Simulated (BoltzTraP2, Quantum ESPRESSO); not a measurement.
# ZnO (zincite): deformation potentials from strained cells

Aim: how do the band edges of ZnO (zincite) move and split under small strains?

Calculated with Quantum ESPRESSO 7.5; DFT PBE, scalar-relativistic, plane waves, PseudoDojo norm-conserving pseudopotentials.

**What experiment says.**

“Effect of Strain and Surface Proximity on the Acceptor Grouping in ZnO” (2023, pmc:10652265) quotes from earlier work for ZnO, wurtzite (bulk crystal): band gap (experimental band gap quoted from earlier work) about 3.38 eV [literature gap quoted in the computational methods as the target for the +U parameters …].

## Step 1: Starting point

Symmetry: P6_3mc, No. 186, hexagonal system. Conventional cell: a = 3.249 Å, b = 3.249 Å, c = 5.206 Å, α = 90.00°, β = 90.00°, γ = 120.00°. Nearest to Zn lie 4 O at 1.97 to 1.98 Å. Nearest to O lie 4 Zn at 1.97 to 1.98 Å. Farther neighbours and most contacts between anions are not listed.

## Step 2: Ground state

The self-consistent density of the unstrained cell, on which its band runs build.

Contents of scf.in:

```
&control
   calculation = 'scf'
   prefix = 'x'
   outdir = './tmp'
   pseudo_dir = './pseudo'
   tprnfor = .true.
   tstress = .true.
/
&system
   ibrav = 0
   nat = 4
   ntyp = 2
   ecutwfc = 84.0
   occupations = 'fixed'
   nbnd = 28
/
&electrons
   conv_thr = 1.0d-12
   mixing_beta = 0.7
   electron_maxstep = 100
/
ATOMIC_SPECIES
 Zn     65.3800  Zn.upf
 O      15.9990  O.upf
CELL_PARAMETERS angstrom
     3.249308000    0.000000000    0.000000000
    -1.624654000    2.813983000    0.000000000
     0.000000000    0.000000000    5.205709000
ATOMIC_POSITIONS crystal
 Zn     0.333333000   0.666667000   0.500000000
 Zn     0.666667000   0.333333000   0.000000000
 O      0.666667000   0.333333000   0.379010000
 O      0.333333000   0.666667000   0.879010000
K_POINTS automatic
 9 9 6 0 0 0
```

Run with:

```bash
> OMP_NUM_THREADS=1 mpirun -n 8 pw.x -nk 8 -in scf.in > scf.out
```

Log:

```text
Program PWSCF v.7.5

     This program is part of the open-source Quantum ESPRESSO suite
     for quantum simulation of materials; please cite
         "P. Giannozzi et al., J. Phys.:Condens. Matter 21 395502 (2009);
         "P. Giannozzi et al., J. Phys.:Condens. Matter 29 465901 (2017);
         "P. Giannozzi et al., J. Chem. Phys. 152 154105 (2020);
     in publications or presentations arising from this work. More details at

     Message from routine setup:
[...]
Total force =     0.005696     Total SCF correction =     0.000000

     Computing stress (Cartesian axis) and pressure

          total   stress  (Ry/bohr**3)                   (kbar)     P=       49.50
   0.00031080  -0.00000000  -0.00000000           45.72       -0.00       -0.00
  -0.00000000   0.00031080  -0.00000000           -0.00       45.72       -0.00
  -0.00000000  -0.00000000   0.00038779           -0.00       -0.00       57.05

     Writing all to output data dir ./tmp/x.save/ :
     XML data file, charge density, pseudopotentials, collected wavefunctions

   JOB DONE.
[key lines of the parts left out:]
!    total energy              =    -902.41764669 Ry
convergence has been achieved in  13 iterations
```

It took 30 s on 8 MPI ranks of Arm Neoverse N1, shared host; peak memory 0.09 GiB.

Numbers from this step:

| Property | Result |
| --- | --- |
| free energy | -12278.0176 eV |
| energy per atom | -3069.5044 eV |
| volume per atom | 11.90 Å³ |
| pressure | 4.950 GPa |
| gap on the ground-state mesh | 0.8716 eV |

At this level the gap is 0.87 eV on the k-mesh of the self-consistent run, which can miss the band edges.

## Step 3: Effective masses

Central differences along 13 directions give the curvature at each extremum. Two step lengths are used, which the caption names.

Contents of bands.in:

```
&control
  verbosity = 'high'
   calculation = 'bands'
   prefix = 'x'
   outdir = './tmp'
   pseudo_dir = './pseudo'
/
&system
  nbnd = 36
   ibrav = 0
   nat = 4
   ntyp = 2
   ecutwfc = 84.0
   occupations = 'fixed'
/
&electrons
  diago_full_acc = .true.
  diago_thr_init = 1.0d-9
   conv_thr = 1.0d-12
   mixing_beta = 0.7
   electron_maxstep = 100
/
ATOMIC_SPECIES
 Zn     65.3800  Zn.upf
 O      15.9990  O.upf
CELL_PARAMETERS angstrom
     3.249308000    0.000000000    0.000000000
    -1.624654000    2.813983000    0.000000000
     0.000000000    0.000000000    5.205709000
ATOMIC_POSITIONS crystal
 Zn     0.333333000   0.666667000   0.500000000
 Zn     0.666667000   0.333333000   0.000000000
 O      0.666667000   0.333333000   0.379010000
 O      0.333333000   0.666667000   0.879010000
K_POINTS crystal
 106
   0.000000000  0.000000000  0.000000000 1
   0.004137147 -0.002068574  0.000000000 1
   0.000000000  0.003582874  0.000000000 1
   0.000000000  0.000000000  0.006628115 1
   0.002925405  0.001070772  0.000000000 1
   0.002925405 -0.003996177  0.000000000 1
   0.002925405 -0.001462703  0.004686785 1
   0.002925405 -0.001462703 -0.004686785 1
      [... 98 more points cut here ...]
```

Run with:

```bash
> OMP_NUM_THREADS=1 mpirun -n 8 pw.x -nk 8 -in bands.in > bands.out
```

Log:

```text
[banner, memory and clock lines left out]
Program PWSCF v.7.5

     Atomic positions and unit cell read from directory:
     ./tmp/x.save/

     Message from routine setup:
     using ibrav=0 with symmetry is DISCOURAGED, use correct ibrav instead

     G-vector sticks info

     bravais-lattice index     =            0
     lattice parameter (alat)  =       6.1403  a.u.
     unit-cell volume          =     321.2098 (a.u.)^3
     number of atoms/cell      =            4
     number of atomic types    =            2
     number of electrons       =        52.00
[...]
23.8855  23.8868  26.2565  27.8884

          k = 0.0000 0.0000 0.0041 (  4127 PWs)   bands (ev):

  -113.7600-113.7598 -67.9505 -67.9473 -67.9469 -67.9469 -67.9464 -67.9464
[...]
23.8862  23.8863  26.2572  27.8904

     [... levels at further points cut ...]
          k = 0.0090-0.0090-0.0090 (  4139 PWs)   bands (ev):

  -113.7600-113.7598 -67.9505 -67.9473 -67.9469 -67.9469 -67.9464 -67.9464
[...]
5.1198   5.1200   5.3321   5.3326   5.6145   8.8784   8.8813   9.6081
     9.6728   9.6839  10.5787  14.9822  17.9870  22.6013  22.6192  23.8718
    23.8753  23.8871  26.2611  27.8775

     XML data file, pseudopotentials, collected wavefunctions
```

The job ended after 30 s (8 MPI ranks; peak memory 0.09 GiB).

Numbers from this step:

* gap: 0.8717 eV
* least direct gap at the extrema: 0.8717 eV

Principal masses from central differences at 0.008 and 0.03 1/Å; none where several bands meet, where no mass tensor could be fitted or where the gap at the point is too small for a parabola; 0.04 and 0.08 1/Å away from Γ, where the plane-wave count jumps with k. Band extrema:

```tsv
band	point	k1	k2	k3	valleys in the zone	degeneracy	E - E_VBM (eV)	direct gap there (eV)	m1 (m_e)	m2 (m_e)	m3 (m_e)	DOS mass of one valley (m_e)	conductivity mass (m_e)	non-parabolicity (1/eV)
conduction	Γ	0	0	0	1	1	0.8717	0.8717	0.153	0.153	0.154	0.153	0.153	-
valence	Γ	0	0	0	1	2	0	0.8717	-	-	-	-	-	-
```

The refined gap is 0.872 eV, within a few meV of the value on the ground-state mesh.

## Step 4: Ground state of the strained cell: uniform, +1 %

Uniform scaling of the cell gives the volume potentials and the stiffness against it.

The cell differs from the one that the last finished run ended in (a 3.249 → 3.282 Å, b 3.249 → 3.282 Å, c 5.206 → 5.258 Å).

Contents of relax.in:

```
&control
   calculation = 'relax'
   prefix = 'x'
   outdir = './tmp'
   pseudo_dir = './pseudo'
   tprnfor = .true.
   tstress = .true.
   forc_conv_thr = 2.0d-05
   etot_conv_thr = 1.0d-07
   nstep = 40
/
&system
   ibrav = 0
   nat = 4
   ntyp = 2
   ecutwfc = 84.0
   occupations = 'fixed'
   nbnd = 28
/
&electrons
   conv_thr = 1.0d-10
   mixing_beta = 0.7
   electron_maxstep = 100
/
&ions
/
ATOMIC_SPECIES
 Zn     65.3800  Zn.upf
 O      15.9990  O.upf
CELL_PARAMETERS angstrom
     3.281801080    0.000000000    0.000000000
    -1.640900540    2.842122830    0.000000000
     0.000000000    0.000000000    5.257766090
ATOMIC_POSITIONS crystal
 Zn     0.333333000   0.666667000   0.500000000
 Zn     0.666667000   0.333333000   0.000000000
 O      0.666667000   0.333333000   0.379010000
 O      0.333333000   0.666667000   0.879010000
K_POINTS automatic
 9 9 4 0 0 0
```

Run with:

```bash
> OMP_NUM_THREADS=1 mpirun -n 8 pw.x -nk 8 -in relax.in > relax.out
```

Log:

```text
[banner, memory and clock lines left out]
Program PWSCF v.7.5

     Message from routine setup:
     using ibrav=0 with symmetry is DISCOURAGED, use correct ibrav instead

     G-vector sticks info

     bravais-lattice index     =            0
     lattice parameter (alat)  =       6.2017  a.u.
     unit-cell volume          =     330.9428 (a.u.)^3
     number of atoms/cell      =            4
     number of atomic types    =            2
     number of electrons       =        52.00
[...]
bfgs converged in   6 scf cycles and   5 bfgs steps
     (criteria: energy <  1.0E-07 Ry, force <  2.0E-05 Ry/Bohr)

     End of BFGS Geometry Optimization

     Final energy             =    -902.4194855008 Ry

     File ./tmp/x.bfgs deleted, as requested
Begin final coordinates

ATOMIC_POSITIONS (crystal)
[...]
O                0.6666670000        0.3333330000        0.3800443896
O                0.3333330000        0.6666670000        0.8800443896
End final coordinates

     XML data file, charge density, pseudopotentials, collected wavefunctions
[key lines of the parts left out:]
!    total energy              =    -902.41948550 Ry
convergence has been achieved in   4 iterations
```

Run time: 86 s. Hardware: 8 MPI ranks; peak memory 0.3 GiB.

Relaxation path:

```tsv
step	energy less that of the first step (eV)	largest force (eV/Å)
1	0.0000	0.0638
2	-0.0003	0.0480
3	-0.0005	0.0309
4	-0.0007	0.0059
5	-0.0007	0.0001
6	-0.0007	0.0001
```

A gap read on the k-mesh alone can miss the band edges.

## Step 5: Strained cell: uniform, +1 %

The levels at the band extrema in this cell.

Contents of bands.in:

```
&control
  verbosity = 'high'
   calculation = 'bands'
   prefix = 'x'
   outdir = './tmp'
   pseudo_dir = './pseudo'
/
&system
  nbnd = 34
   ibrav = 0
   nat = 4
   ntyp = 2
   ecutwfc = 84.0
   occupations = 'fixed'
/
&electrons
  diago_full_acc = .true.
  diago_thr_init = 1.0d-9
   conv_thr = 1.0d-10
   mixing_beta = 0.7
   electron_maxstep = 100
/
ATOMIC_SPECIES
 Zn     65.3800  Zn.upf
 O      15.9990  O.upf
CELL_PARAMETERS angstrom
     3.281801080    0.000000000    0.000000000
    -1.640900540    2.842122830    0.000000000
     0.000000000    0.000000000    5.257766090
ATOMIC_POSITIONS crystal
 Zn     0.333333000   0.666667000   0.498965610
 Zn     0.666667000   0.333333000  -0.001034390
 O      0.666667000   0.333333000   0.380044390
 O      0.333333000   0.666667000   0.880044390
K_POINTS crystal
 2
   0.000000000  0.000000000  0.000000000 1
   0.000000000  0.000000000  0.000000000 1
```

Run with:

```bash
> OMP_NUM_THREADS=1 mpirun -n 8 pw.x -nk 8 -in bands.in > bands.out
```

Log:

```text
[banner, memory and clock lines left out]
Program PWSCF v.7.5

     Atomic positions and unit cell read from directory:
     ./tmp/x.save/

     Message from routine setup:
     using ibrav=0 with symmetry is DISCOURAGED, use correct ibrav instead

     Message from routine divide_et_impera:
     suboptimal parallelization: some nodes have no k-points

     G-vector sticks info

     bravais-lattice index     =            0
     lattice parameter (alat)  =       6.2017  a.u.
     unit-cell volume          =     330.9428 (a.u.)^3
     number of atoms/cell      =            4
[...]
-8.5807  -7.8946   3.5946   3.5946   3.6616   3.7711   3.7711   3.8465
     4.6565   4.6566   4.8536   4.8537   5.1407   8.4229   8.4229   9.1043
     9.1751   9.1752   9.9981  14.3393  17.3636  21.9457  21.9459  23.1599
    23.1600  23.1669

          k = 0.0000 0.0000 0.0000 (  4271 PWs)   bands (ev):

  -114.2455-114.2454 -68.4329 -68.4302 -68.4277 -68.4277 -68.4272 -68.4272
    -8.5807  -7.8946   3.5946   3.5946   3.6616   3.7711   3.7711   3.8465
     4.6565   4.6566   4.8536   4.8537   5.1407   8.4229   8.4229   9.1043
     9.1751   9.1752   9.9981  14.3393  17.3636  21.9457  21.9459  23.1599
    23.1600  23.1669

     XML data file, pseudopotentials, collected wavefunctions
```

It took 2.7 s on 8 MPI ranks; peak memory 0.3 GiB.

From the highest filled level of the list; bands 1 to 26 are filled. Levels at the listed points:

```tsv
k1	k2	k3	band 24 (eV)	band 25 (eV)	band 26 (eV)	band 27 (eV)	band 28 (eV)	band 29 (eV)
0	0	0	-0.0708	0	0	0.8229	5.164	8.188
0	0	0	-0.0708	0	0	0.8229	5.164	8.188
```

## Step 6: Ground state of the strained cell: uniform, -1 %

The opposite sign, so that central differences cancel the even orders.

The cell differs from the one that the last finished run ended in (a 3.282 → 3.217 Å, b 3.282 → 3.217 Å, c 5.258 → 5.154 Å).

relax.in: that of step 4 with these lines changed.

```diff
@@ -30,5 +30,5 @@
 CELL_PARAMETERS angstrom
-     3.281801080    0.000000000    0.000000000
-    -1.640900540    2.842122830    0.000000000
-     0.000000000    0.000000000    5.257766090
+     3.216814920    0.000000000    0.000000000
+    -1.608407460    2.785843170    0.000000000
+     0.000000000    0.000000000    5.153651910
 ATOMIC_POSITIONS crystal
```

Run with:

```bash
> OMP_NUM_THREADS=1 mpirun -n 8 pw.x -nk 8 -in relax.in > relax.out
```

Log:

```text
[banner, memory and clock lines left out]
Program PWSCF v.7.5

     Message from routine setup:
     using ibrav=0 with symmetry is DISCOURAGED, use correct ibrav instead

     G-vector sticks info

     bravais-lattice index     =            0
     lattice parameter (alat)  =       6.0789  a.u.
     unit-cell volume          =     311.6696 (a.u.)^3
     number of atoms/cell      =            4
     number of atomic types    =            2
     number of electrons       =        52.00
[...]
bfgs converged in   5 scf cycles and   4 bfgs steps
     (criteria: energy <  1.0E-07 Ry, force <  2.0E-05 Ry/Bohr)

     End of BFGS Geometry Optimization

     Final energy             =    -902.4128911342 Ry

     File ./tmp/x.bfgs deleted, as requested
Begin final coordinates

ATOMIC_POSITIONS (crystal)
[...]
O                0.6666670000        0.3333330000        0.3800906648
O                0.3333330000        0.6666670000        0.8800906648
End final coordinates

     XML data file, charge density, pseudopotentials, collected wavefunctions
[key lines of the parts left out:]
!    total energy              =    -902.41289113 Ry
convergence has been achieved in   4 iterations
```

Wall time 67 s (8 MPI ranks); peak memory 0.3 GiB; 8.9 min of CPU time.

Step by step:

```tsv
step	energy less that of the first step (eV)	largest force (eV/Å)
1	0.0000	0.0839
2	-0.0005	0.0574
3	-0.0008	0.0289
4	-0.0009	0.0007
5	-0.0009	0.0005
```

The relaxed structure:

```xyz
4
Lattice="3.2168 0.0000 0.0000 -1.6084 2.7858 0.0000 0.0000 0.0000 5.1537" Properties=species:S:1:pos:R:3 pbc="T T T"
Zn    0.0000    1.8572    2.5713
Zn    1.6084    0.9286   -0.0056
O     1.6084    0.9286    1.9589
O     0.0000    1.8572    4.5357
```

The relaxation ends 0.2 meV an atom lower, with a largest force of 5.1e-4 eV/Å.

## Step 7: Strained cell: uniform, -1 %

Contents of bands.in:

```
&control
  verbosity = 'high'
   calculation = 'bands'
   prefix = 'x'
   outdir = './tmp'
   pseudo_dir = './pseudo'
/
&system
  nbnd = 34
   ibrav = 0
   nat = 4
   ntyp = 2
   ecutwfc = 84.0
   occupations = 'fixed'
/
&electrons
  diago_full_acc = .true.
  diago_thr_init = 1.0d-9
   conv_thr = 1.0d-10
   mixing_beta = 0.7
   electron_maxstep = 100
/
ATOMIC_SPECIES
 Zn     65.3800  Zn.upf
 O      15.9990  O.upf
CELL_PARAMETERS angstrom
     3.216814920    0.000000000    0.000000000
    -1.608407460    2.785843170    0.000000000
     0.000000000    0.000000000    5.153651910
ATOMIC_POSITIONS crystal
 Zn     0.333333000   0.666667000   0.498919335
 Zn     0.666667000   0.333333000  -0.001080665
 O      0.666667000   0.333333000   0.380090665
 O      0.333333000   0.666667000   0.880090665
K_POINTS crystal
 2
   0.000000000  0.000000000  0.000000000 1
   0.000000000  0.000000000  0.000000000 1
```

Run with:

```bash
> OMP_NUM_THREADS=1 mpirun -n 8 pw.x -nk 8 -in bands.in > bands.out
```

Log:

```text
[banner, memory and clock lines left out]
Program PWSCF v.7.5

     Atomic positions and unit cell read from directory:
     ./tmp/x.save/

     Message from routine setup:
     using ibrav=0 with symmetry is DISCOURAGED, use correct ibrav instead

     Message from routine divide_et_impera:
     suboptimal parallelization: some nodes have no k-points

     G-vector sticks info

     bravais-lattice index     =            0
     lattice parameter (alat)  =       6.0789  a.u.
     unit-cell volume          =     311.6696 (a.u.)^3
     number of atoms/cell      =            4
[...]
-8.0081  -7.2291   4.3586   4.3586   4.4384   4.4389   4.5536   4.5536
     5.6003   5.6003   5.8267   5.8267   6.1316   9.4052   9.4053  10.1304
    10.2245  10.2245  11.1436  15.6207  18.6153  23.3078  23.3079  24.5919
    24.6224  24.6225

          k = 0.0000 0.0000 0.0000 (  4031 PWs)   bands (ev):

  -113.2578-113.2576 -67.4547 -67.4510 -67.4486 -67.4486 -67.4479 -67.4479
    -8.0081  -7.2291   4.3586   4.3586   4.4384   4.4389   4.5536   4.5536
     5.6003   5.6003   5.8267   5.8267   6.1316   9.4052   9.4053  10.1304
    10.2245  10.2245  11.1436  15.6207  18.6153  23.3078  23.3079  24.5919
    24.6224  24.6225

     XML data file, pseudopotentials, collected wavefunctions
```

The job ended after 2.5 s (8 MPI ranks; peak memory 0.3 GiB).

From the highest filled level of the list; bands 1 to 26 are filled. Levels at the listed points:

```tsv
k1	k2	k3	band 24 (eV)	band 25 (eV)	band 26 (eV)	band 27 (eV)	band 28 (eV)	band 29 (eV)
0	0	0	-0.0941	0	0	0.9191	5.396	8.391
0	0	0	-0.0941	0	0	0.9191	5.396	8.391
```

## Step 8: Ground state of the strained cell: along x, +1 %

A stretch along x gives the potentials and stresses for that axis.

The cell differs from the one that the last finished run ended in (a 3.217 → 3.282 Å, b 3.217 → 3.257 Å, c 5.154 → 5.206 Å, γ 120.0 → 120.2°).

relax.in: that of step 6 with these lines changed.

```diff
@@ -30,5 +30,5 @@
 CELL_PARAMETERS angstrom
-     3.216814920    0.000000000    0.000000000
-    -1.608407460    2.785843170    0.000000000
-     0.000000000    0.000000000    5.153651910
+     3.281801080    0.000000000    0.000000000
+    -1.640900540    2.813983000    0.000000000
+     0.000000000    0.000000000    5.205709000
 ATOMIC_POSITIONS crystal
```

Run with:

```bash
> OMP_NUM_THREADS=1 mpirun -n 8 pw.x -nk 8 -in relax.in > relax.out
```

Log:

```text
[banner, memory and clock lines left out]
Program PWSCF v.7.5

     Message from routine setup:
     using ibrav=0 with symmetry is DISCOURAGED, use correct ibrav instead

     G-vector sticks info

     bravais-lattice index     =            0
     lattice parameter (alat)  =       6.2017  a.u.
     unit-cell volume          =     324.4219 (a.u.)^3
     number of atoms/cell      =            4
     number of atomic types    =            2
     number of electrons       =        52.00
[...]
bfgs converged in  14 scf cycles and  13 bfgs steps
     (criteria: energy <  1.0E-07 Ry, force <  2.0E-05 Ry/Bohr)

     End of BFGS Geometry Optimization

     Final energy             =    -902.4185215347 Ry

     File ./tmp/x.bfgs deleted, as requested
Begin final coordinates

ATOMIC_POSITIONS (crystal)
[...]
O                0.6678359634        0.3356709267        0.3807183781
O                0.3321640366        0.6643290733        0.8807183781
End final coordinates

     XML data file, charge density, pseudopotentials, collected wavefunctions
[key lines of the parts left out:]
!    total energy              =    -902.41852153 Ry
convergence has been achieved in   3 iterations
```

It took 5.5 min on 8 MPI ranks; peak memory 0.3 GiB; 44 min of CPU time.

The steps of the relaxation:

```tsv
step	energy less that of the first step (eV)	largest force (eV/Å)
1	0.0000	0.1363
2	-0.0013	0.0984
3	-0.0022	0.0575
4	-0.0027	0.0067
5	-0.0027	0.0054
6	-0.0027	0.0037
7	-0.0027	0.0022
8	-0.0027	0.0027
9	-0.0027	0.0029
10	-0.0027	0.0029
11	-0.0027	0.0025
12	-0.0027	0.0013
13	-0.0027	0.0006
14	-0.0027	0.0004
```

The atoms that moved most (Å):

```tsv
atom	dx	dy	dz	length
O4	0.000	-0.007	0.009	0.011
O3	0.000	0.007	0.009	0.011
Zn2	0.000	0.003	-0.009	0.009
Zn1	0.000	-0.003	-0.009	0.009
```

The relaxation ends 0.7 meV an atom lower, with a largest force of 3.7e-4 eV/Å.

[end of part 1 of 2]

[Launcher and loader lines and one remark on files are left out of these logs.]

[Logs are printed without paths, hosts, clocks, repeated set-up lines and the standing remarks that a program may print on its own settings, such as how far it seeks lower states.]

[Hosts, paths, dates, database ids (printed as entryN), source tags and the programs' standing remarks are cut or masked in the printed files.]
